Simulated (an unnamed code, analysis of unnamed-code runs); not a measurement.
# VPO5 (Cc), nudged elastic band: V_O hop (2.7 Å) (q = 0)

How high is the barrier when O changes place in VPO5 (Cc)? The case: V_O hop (2.7 Å), charge 0, in a cell of 28 host atoms with 1 O taken out.

Method: plane-wave PAW DFT, PBEsol; nudged elastic band between two relaxed defect structures, in the unnamed code.

This is a report of a sequence of runs, with most program output left out.

**1. Starting point**

The cell holds 27 atoms: 4 V, 4 P and 19 O. Cell: a = 7.231 Å, b = 7.011 Å, c = 7.268 Å, α = 90.0°, β = 116.4°, γ = 90.0°. It derives from VPO5 (space group Cc). Nearest the centre at fractional (0.225, 0.621, 0.622): O20 at 1.33 Å, V1 at 1.36 Å, O24 at 2.35 Å, O27 at 2.45 Å, P6 at 2.48 Å, P5 at 2.84 Å, O16 at 2.92 Å, O14 at 2.93 Å.

The cell's shortest repeat is 7.0 Å.

**2. Relaxation of the start point, charge 0**

The ends come first: from an unrelaxed start the top is counted from too high an energy, and the barrier comes out too low. Small random displacements break the symmetry of the ideal sites, so that the defect can distort if it gains by it.

File q0.start/input.yaml:

```yaml
crystal:
  lattice:
    - [7.23135339, 0.0, 0.0231586]
    - [0.0, 7.01126236, 0.0]
    - [-3.25407702, 0.0, 6.49855959]
  atoms:
    - { symbol: V, position: [0.21312115, 0.73240501, 0.46333313] }
    - { symbol: V, position: [0.71312115, 0.23240501, 0.46333313] }
    - { symbol: V, position: [0.21312115, 0.26759499, 0.96333313] }
    - { symbol: V, position: [0.71312115, 0.76759499, 0.96333313] }
    - { symbol: P, position: [0.00339034, 0.87804222, 0.75278919] }
    - { symbol: P, position: [0.50339034, 0.37804222, 0.75278919] }
    - { symbol: P, position: [0.00339034, 0.12195778, 0.25278919] }
    - { symbol: P, position: [0.50339034, 0.62195778, 0.25278919] }
[... 15 atom lines left out ...]
    - { symbol: O, position: [0.01747533, 0.65899674, 0.267993] }
    - { symbol: O, position: [0.51747533, 0.15899674, 0.267993] }
    - { symbol: O, position: [0.01747533, 0.34100326, 0.767993] }
    - { symbol: O, position: [0.51747533, 0.84100326, 0.767993] }
basis:
  ecutwfc: 420
  xc_grid: 2
hamiltonian:
  xc: pbesol
kpoints:
  mp_grid: { grid: [1, 1, 1] }
scf:
  occupations: { method: fixed }
  max_iter: 60
output:
  forces: true
relax:
  f_tol: 0.02
  max_steps: 70
  random_displacement: { amplitude: 0.03, seed: 6192 }
```

Command:

```bash
$ dft run input.yaml --threads 4 --pin off --max-ram 7536MiB --backend cpu --events-out ev --progress --plain --runs-dir out
```

Wall time 16 s (4 threads of Arm Neoverse V1, shared host); peak memory 0.44 GiB; 55 s of CPU time.

Step by step:

| step | energy less that of the first step (eV) | largest force component (eV/Å) |
| --- | --- | --- |
| 1 | 0.0000 | 2.4079 |
| 2 | -0.5728 | 1.6507 |
| 3 | -0.9809 | 0.4216 |
| 4 | -1.0285 | 0.3679 |
| 5 | -0.9888 | 0.9231 |
| 6 | -1.0643 | 0.1446 |
| 7 | -1.0678 | 0.0765 |
| 8 | -1.0700 | 0.0511 |
| 9 | -1.0681 | 0.1186 |
| 10 | -1.0713 | 0.0267 |
| 11 | -1.0719 | 0.0167 |

Relaxation steps 5, 9 were tried and not accepted.

The atoms that moved most (Å, from the sites as typed, ahead of the random displacement, the mean shift of all atoms taken out):

| atom | dx | dy | dz | length |
| --- | --- | --- | --- | --- |
| O24 | 0.202 | -0.320 | 0.282 | 0.472 |
| O22 | -0.169 | 0.237 | -0.272 | 0.399 |
| P6 | -0.135 | 0.281 | -0.244 | 0.396 |
| O21 | -0.163 | 0.177 | -0.242 | 0.341 |
| O16 | 0.108 | -0.117 | 0.173 | 0.235 |
| O26 | -0.215 | 0.027 | 0.048 | 0.222 |
| O15 | 0.174 | -0.051 | -0.084 | 0.200 |
| V1 | 0.117 | 0.035 | 0.119 | 0.171 |

Final coordinates:

```xyz
27
Lattice="7.2314 0.0000 0.0232 0.0000 7.0113 0.0000 -3.2541 0.0000 6.4986" Properties=species:S:1:pos:R:3 pbc="T T T"
V     0.1550    5.1653    3.1357
V     3.6158    1.5675    3.0076
V    -1.6383    1.9186    6.2008
V     2.0005    5.3800    6.2405
P    -2.4097    6.1426    4.9458
P     1.0609    2.9264    4.6596
P    -0.7857    0.8375    1.6493
P     2.8945    4.3088    1.6675
O    -1.7598    0.0962    5.9943
O     1.7921    3.6093    5.9362
O     4.0860    6.9785    3.9028
O     2.1497    3.5113    0.5900
O     5.7829   -0.0121    0.5748
O    -0.1385    6.8793    2.7001
O     3.6384    3.3949    2.6558
O     1.8944    5.1441    2.5123
O     5.4340    1.6956    2.4361
O     0.3193    1.7483    1.1288
O     3.9035    5.3015    1.0718
O    -1.3118    5.2343    4.3882
O     2.1084    1.9080    4.0750
O    -0.0093    1.9781    5.3167
O     3.8002    5.2331    5.6837
O    -0.5383    4.2959    2.0245
O     2.9397    1.0164    1.6957
O    -2.5832    2.4130    5.0400
O     1.2254    5.8627    4.9353
```

Neighbours of O20 at the end:

| atom | distance (Å) |
| --- | --- |
| P5 | 1.530 |
| V1 | 1.930 |
| O23 | 2.472 |
| O9 | 2.508 |
| O11 | 2.581 |
| O14 | 2.633 |
| O24 | 2.658 |
| O27 | 2.670 |

This step gave:

```yaml
free_energy: -25169.2515 eV
largest_move_from_the_ideal_geometry_of_this_structure_a_common_shift_of_the_far_atoms_taken_out: 0.5194 Å
```

The relaxation gained 1.072 eV and ended with a largest force component of 0.017 eV/Å.

**3. Relaxation of the end point, charge 0**

The end point is relaxed in the same cell and settings, so that the two energies compare.

File q0.end/input.yaml:

```yaml
crystal:
  lattice:
    - [7.23135339, 0.0, 0.0231586]
    - [0.0, 7.01126236, 0.0]
    - [-3.25407702, 0.0, 6.49855959]
  atoms:
    - { symbol: V, position: [0.21312115, 0.73240501, 0.46333313] }
    - { symbol: V, position: [0.71312115, 0.23240501, 0.46333313] }
[... 2 atom lines left out ...]
    - { symbol: P, position: [0.00339034, 0.87804222, 0.75278919] }
    - { symbol: P, position: [0.50339034, 0.37804222, 0.75278919] }
[... 3 atom lines left out ...]
    - { symbol: O, position: [0.66707508, 0.50785609, 0.91924169] }
[... 1 atom line left out ...]
    - { symbol: O, position: [0.33512307, 0.50158382, 0.08409146] }
[... 1 atom line left out ...]
    - { symbol: O, position: [0.16707508, 0.99214391, 0.41924169] }
[... 1 atom line left out ...]
    - { symbol: O, position: [0.4076997, 0.75104599, 0.35851963] }
[... 3 atom lines left out ...]
    - { symbol: O, position: [0.338352, 0.494278, 0.58187] }
[... 1 atom line left out ...]
    - { symbol: O, position: [0.4076997, 0.24895401, 0.85851963] }
[... 1 atom line left out ...]
    - { symbol: O, position: [0.01747533, 0.65899674, 0.267993] }
[... 1 atom line left out ...]
    - { symbol: O, position: [0.01747533, 0.34100326, 0.767993] }
    - { symbol: O, position: [0.51747533, 0.84100326, 0.767993] }
basis:
  ecutwfc: 420
  xc_grid: 2
hamiltonian:
  xc: pbesol
kpoints:
  mp_grid: { grid: [1, 1, 1] }
scf:
  occupations: { method: fixed }
  max_iter: 60
output:
  forces: true
relax:
  f_tol: 0.02
  max_steps: 70
  random_displacement: { amplitude: 0.03, seed: 6192 }
```

The job ended after 15 s (4 threads; peak memory 0.45 GiB).

Relaxation path:

| step | energy less that of the first step (eV) | largest force component (eV/Å) |
| --- | --- | --- |
| 1 | 0.0000 | 1.9747 |
| 2 | -0.4443 | 1.2933 |
| 3 | -0.7337 | 0.4184 |
| 4 | -0.7973 | 0.5739 |
| 5 | -0.8520 | 0.1795 |
| 6 | -0.8717 | 0.1240 |
| 7 | -0.8764 | 0.0627 |
| 8 | -0.8781 | 0.0213 |
| 9 | -0.8785 | 0.0408 |
| 10 | -0.8787 | 0.0170 |

The atoms that moved most (Å, from the sites as typed, ahead of the random displacement, the mean shift of all atoms taken out):

| atom | dx | dy | dz | length |
| --- | --- | --- | --- | --- |
| O20 | -0.278 | 0.201 | 0.241 | 0.419 |
| O21 | -0.112 | 0.186 | -0.144 | 0.261 |
| P5 | 0.070 | -0.079 | -0.130 | 0.167 |
| O15 | 0.136 | -0.006 | -0.065 | 0.150 |
| O11 | -0.107 | 0.056 | 0.048 | 0.130 |
| P8 | 0.096 | -0.056 | -0.061 | 0.127 |
| V1 | 0.104 | 0.042 | -0.048 | 0.122 |
| O16 | 0.025 | -0.119 | 0.006 | 0.122 |

Neighbours of O20 at the end:

| atom | distance (Å) |
| --- | --- |
| P6 | 1.550 |
| V1 | 1.852 |
| O22 | 2.509 |
| O10 | 2.518 |
| O21 | 2.568 |
| O24 | 2.640 |
| O27 | 2.662 |
| O16 | 2.716 |

Numbers from this step:

```
free energy                                                                                       : -25169.1816 eV
largest move from the ideal geometry of this structure, a common shift of the far atoms taken out : 0.4432 Å
```

The relaxation gained 0.879 eV and ended with a largest force component of 0.017 eV/Å. The end lies 0.070 eV above the start.

**4. Nudged elastic band, charge 0**

7 movable images are laid between the ends on a pair-potential path, which keeps atoms from colliding in the first guess. Each image feels the true force across the path and a spring force along it. The highest image is set to climb to the top of the path.

This step: plane-wave PAW DFT, PBEsol; nudged elastic band between two relaxed defect structures.

File q0.neb/input.yaml:

```yaml
crystal:
  lattice:
    - [7.23135339, 0.0, 0.0231586]
    - [0.0, 7.01126236, 0.0]
    - [-3.25407702, 0.0, 6.49855959]
  atoms:
    - { symbol: V, position: [0.23818659, 0.73671949, 0.48166603] }
    - { symbol: V, position: [0.70714501, 0.22356625, 0.46029137] }
    - { symbol: V, position: [0.20249847, 0.27364534, 0.95346452] }
    - { symbol: V, position: [0.70764021, 0.76733766, 0.95776843] }
    - { symbol: P, position: [0.00923584, 0.87610376, 0.7610349] }
    - { symbol: P, position: [0.46861351, 0.41738479, 0.71535555] }
    - { symbol: P, position: [0.00554873, 0.11945608, 0.25377855] }
    - { symbol: P, position: [0.51491168, 0.61455819, 0.25475416] }
    - { symbol: O, position: [0.1714453, 0.01372518, 0.92178741] }
    - { symbol: O, position: [0.65782689, 0.51478663, 0.91112159] }
    - { symbol: O, position: [0.83394958, 0.99532241, 0.59758764] }
    - { symbol: O, position: [0.33758353, 0.50080491, 0.08958428] }
    - { symbol: O, position: [0.83815409, -0.00172837, 0.08546185] }
    - { symbol: O, position: [0.16755258, 0.98117789, 0.41489549] }
    - { symbol: O, position: [0.68595215, 0.48420831, 0.40623814] }
    - { symbol: O, position: [0.43523347, 0.73369754, 0.38504519] }
    - { symbol: O, position: [0.91866071, 0.24183413, 0.37159257] }
    - { symbol: O, position: [0.12212272, 0.24935951, 0.17326326] }
    - { symbol: O, position: [0.61303263, 0.75614478, 0.16274423] }
    - { symbol: O, position: [0.12226224, 0.74656118, 0.67481529] }
    - { symbol: O, position: [0.57282038, 0.27212906, 0.62502679] }
    - { symbol: O, position: [0.36628794, 0.28213056, 0.81682443] }
    - { symbol: O, position: [0.91760793, 0.74639119, 0.87133677] }
    - { symbol: O, position: [0.06564534, 0.61271786, 0.31130124] }
    - { symbol: O, position: [0.5231042, 0.14496202, 0.25906413] }
    - { symbol: O, position: [-0.00821552, 0.34415953, 0.77558053] }
    - { symbol: O, position: [0.51038293, 0.83617956, 0.75762191] }
basis:
  ecutwfc: 420
  xc_grid: 2
hamiltonian:
  xc: pbesol
kpoints:
  mp_grid: { grid: [1, 1, 1] }
scf:
  occupations: { method: fixed }
  max_iter: 60
output:
  forces: true
neb:
  images: 7
  f_tol: 0.05
  climbing: true
  initial_path: idpp
  max_iterations: 45
  order_check: false
  final_atoms:
    - { symbol: V, position: [0.22514546, 0.73775559, 0.45672535] }
    - { symbol: V, position: [0.70832923, 0.22706501, 0.4606361] }
[... 2 atom lines left out ...]
    - { symbol: P, position: [0.00504748, 0.86617444, 0.73363629] }
    - { symbol: P, position: [0.49425846, 0.38671897, 0.75792042] }
[... 3 atom lines left out ...]
    - { symbol: O, position: [0.66573681, 0.50912729, 0.92764858] }
[... 1 atom line left out ...]
    - { symbol: O, position: [0.34385941, 0.49547426, 0.07932744] }
[... 1 atom line left out ...]
    - { symbol: O, position: [0.17303526, 0.99047334, 0.43287873] }
[... 1 atom line left out ...]
    - { symbol: O, position: [0.4125582, 0.73344129, 0.36023997] }
[... 3 atom lines left out ...]
    - { symbol: O, position: [0.31759846, 0.52228495, 0.61988203] }
[... 1 atom line left out ...]
    - { symbol: O, position: [0.40825837, 0.24047837, 0.85682071] }
[... 1 atom line left out ...]
    - { symbol: O, position: [0.02096878, 0.65792372, 0.27663237] }
[... 1 atom line left out ...]
    - { symbol: O, position: [0.01461575, 0.33721988, 0.77480556] }
    - { symbol: O, position: [0.52038171, 0.84699313, 0.76808342] }
```

The job ended after 2.8 min (4 threads; peak memory 1.1 GiB; 9 min of CPU time).

The path, image by image:

| image | path (Å) | energy (eV) | O20: x, y, z (Å) |
| --- | --- | --- | --- |
| 0 | 0.000 | 0.0000 | -1.312, 5.234, 4.388 |
| 1 | 0.398 | 0.0553 | -1.295, 5.178, 4.392 |
| 2 | 0.797 | 0.4317 | -1.175, 5.044, 4.423 |
| 3 | 1.195 | 1.9922 | -0.913, 4.788, 4.413 |
| 4 | 1.593 | 2.7706 | -0.646, 4.534, 4.367 |
| 5 | 2.053 | 1.8384 | -0.334, 4.235, 4.350 |
| 6 | 2.513 | 0.3635 | -0.033, 3.946, 4.260 |
| 7 | 2.973 | 0.1047 | 0.137, 3.755, 4.114 |
| 8 | 3.434 | 0.0699 | 0.280, 3.662, 4.036 |

Read from the output:

```
free energy      : -25166.4809 eV
barrier forward  : 2.771 eV
barrier backward : 2.701 eV
end less start   : 0.06992 eV
hop length       : 2.265 Å
```

Track of the atom that was set to move:

| image | x (Å) | y (Å) | z (Å) | nearest neighbour | distance (Å) |
| --- | --- | --- | --- | --- | --- |
| 0 | -1.312 | 5.234 | 4.388 | P | 1.53 |
| 1 | -1.295 | 5.178 | 4.392 | P | 1.538 |
| 2 | -1.175 | 5.044 | 4.423 | P | 1.616 |
| 3 | -0.913 | 4.788 | 4.413 | V | 1.793 |
| 4 | -0.646 | 4.534 | 4.367 | V | 1.723 |
| 5 | -0.334 | 4.235 | 4.35 | V | 1.755 |
| 6 | -0.033 | 3.946 | 4.26 | P | 1.602 |
| 7 | 0.137 | 3.755 | 4.114 | P | 1.558 |
| 8 | 0.28 | 3.662 | 4.036 | P | 1.55 |

The band met its tolerance of 0.05 eV/Å after 15 iterations, with image 4 on top (the start counts as 0). O20, which moves farthest between the ends, has 1 P at 1.53 Å nearest at the start and 1 V at 1.72 Å at the top.

**5. Single point at the start point, r2SCAN**

Three single points with a meta-GGA, at its higher cutoff of 500 eV, show what it does to the barrier on the path found. The start is shown; top and end are run alike.

This step: plane-wave PAW DFT, r2SCAN; single point of a defect supercell on a structure of the PBEsol path.

File q0.start.r2scan/input.yaml:

```yaml
crystal:
  lattice:
    - [7.23135339, 0.0, 0.0231586]
    - [0.0, 7.01126236, 0.0]
    - [-3.25407702, 0.0, 6.49855959]
  atoms:
    - { symbol: V, position: [0.23818659, 0.73671949, 0.48166603] }
    - { symbol: V, position: [0.70714501, 0.22356625, 0.46029137] }
[... 2 atom lines left out ...]
    - { symbol: P, position: [0.00923584, 0.87610376, 0.7610349] }
    - { symbol: P, position: [0.46861351, 0.41738479, 0.71535555] }
[... 3 atom lines left out ...]
    - { symbol: O, position: [0.65782689, 0.51478663, 0.91112159] }
[... 1 atom line left out ...]
    - { symbol: O, position: [0.33758353, 0.50080491, 0.08958428] }
[... 1 atom line left out ...]
    - { symbol: O, position: [0.16755258, 0.98117789, 0.41489549] }
[... 1 atom line left out ...]
    - { symbol: O, position: [0.43523347, 0.73369754, 0.38504519] }
[... 3 atom lines left out ...]
    - { symbol: O, position: [0.12226224, 0.74656118, 0.67481529] }
[... 1 atom line left out ...]
    - { symbol: O, position: [0.36628794, 0.28213056, 0.81682443] }
[... 1 atom line left out ...]
    - { symbol: O, position: [0.06564534, 0.61271786, 0.31130124] }
[... 1 atom line left out ...]
    - { symbol: O, position: [-0.00821552, 0.34415953, 0.77558053] }
    - { symbol: O, position: [0.51038293, 0.83617956, 0.75762191] }
basis:
  ecutwfc: 500
  xc_grid: 2
hamiltonian:
  xc: r2scan
kpoints:
  mp_grid: { grid: [1, 1, 1] }
scf:
  occupations: { method: fixed }
  max_iter: 60
output:
  forces: true
  eigenvalues: true
checkpoint:
  write: "../q0.start.r2scan.run"
  compress: false
  write_wavefunctions: false
  write_every: 100000
```

Run time: 4.5 s. Hardware: 4 threads; peak memory 0.59 GiB.

Numbers from this step:

```
free energy : -25522.3193 eV
```

**6. Barrier from single points, r2SCAN**

Analysis of the runs above: barrier from r2SCAN single points on the PBEsol path.

It gives:

* barrier forward: 3.064 eV
* barrier backward: 3.004 eV
* end less start: 0.05945 eV

This gives 3.064 eV against the band's 2.771 eV.

[end of part 1 of 2]

[Logs are printed without paths, hosts, clocks, repeated set-up lines and the standing remarks that a program may print on its own settings, such as how far it seeks lower states.]

[Hosts, paths, dates, database ids (printed as entryN), source tags and the programs' standing remarks are cut or masked in the printed files.]
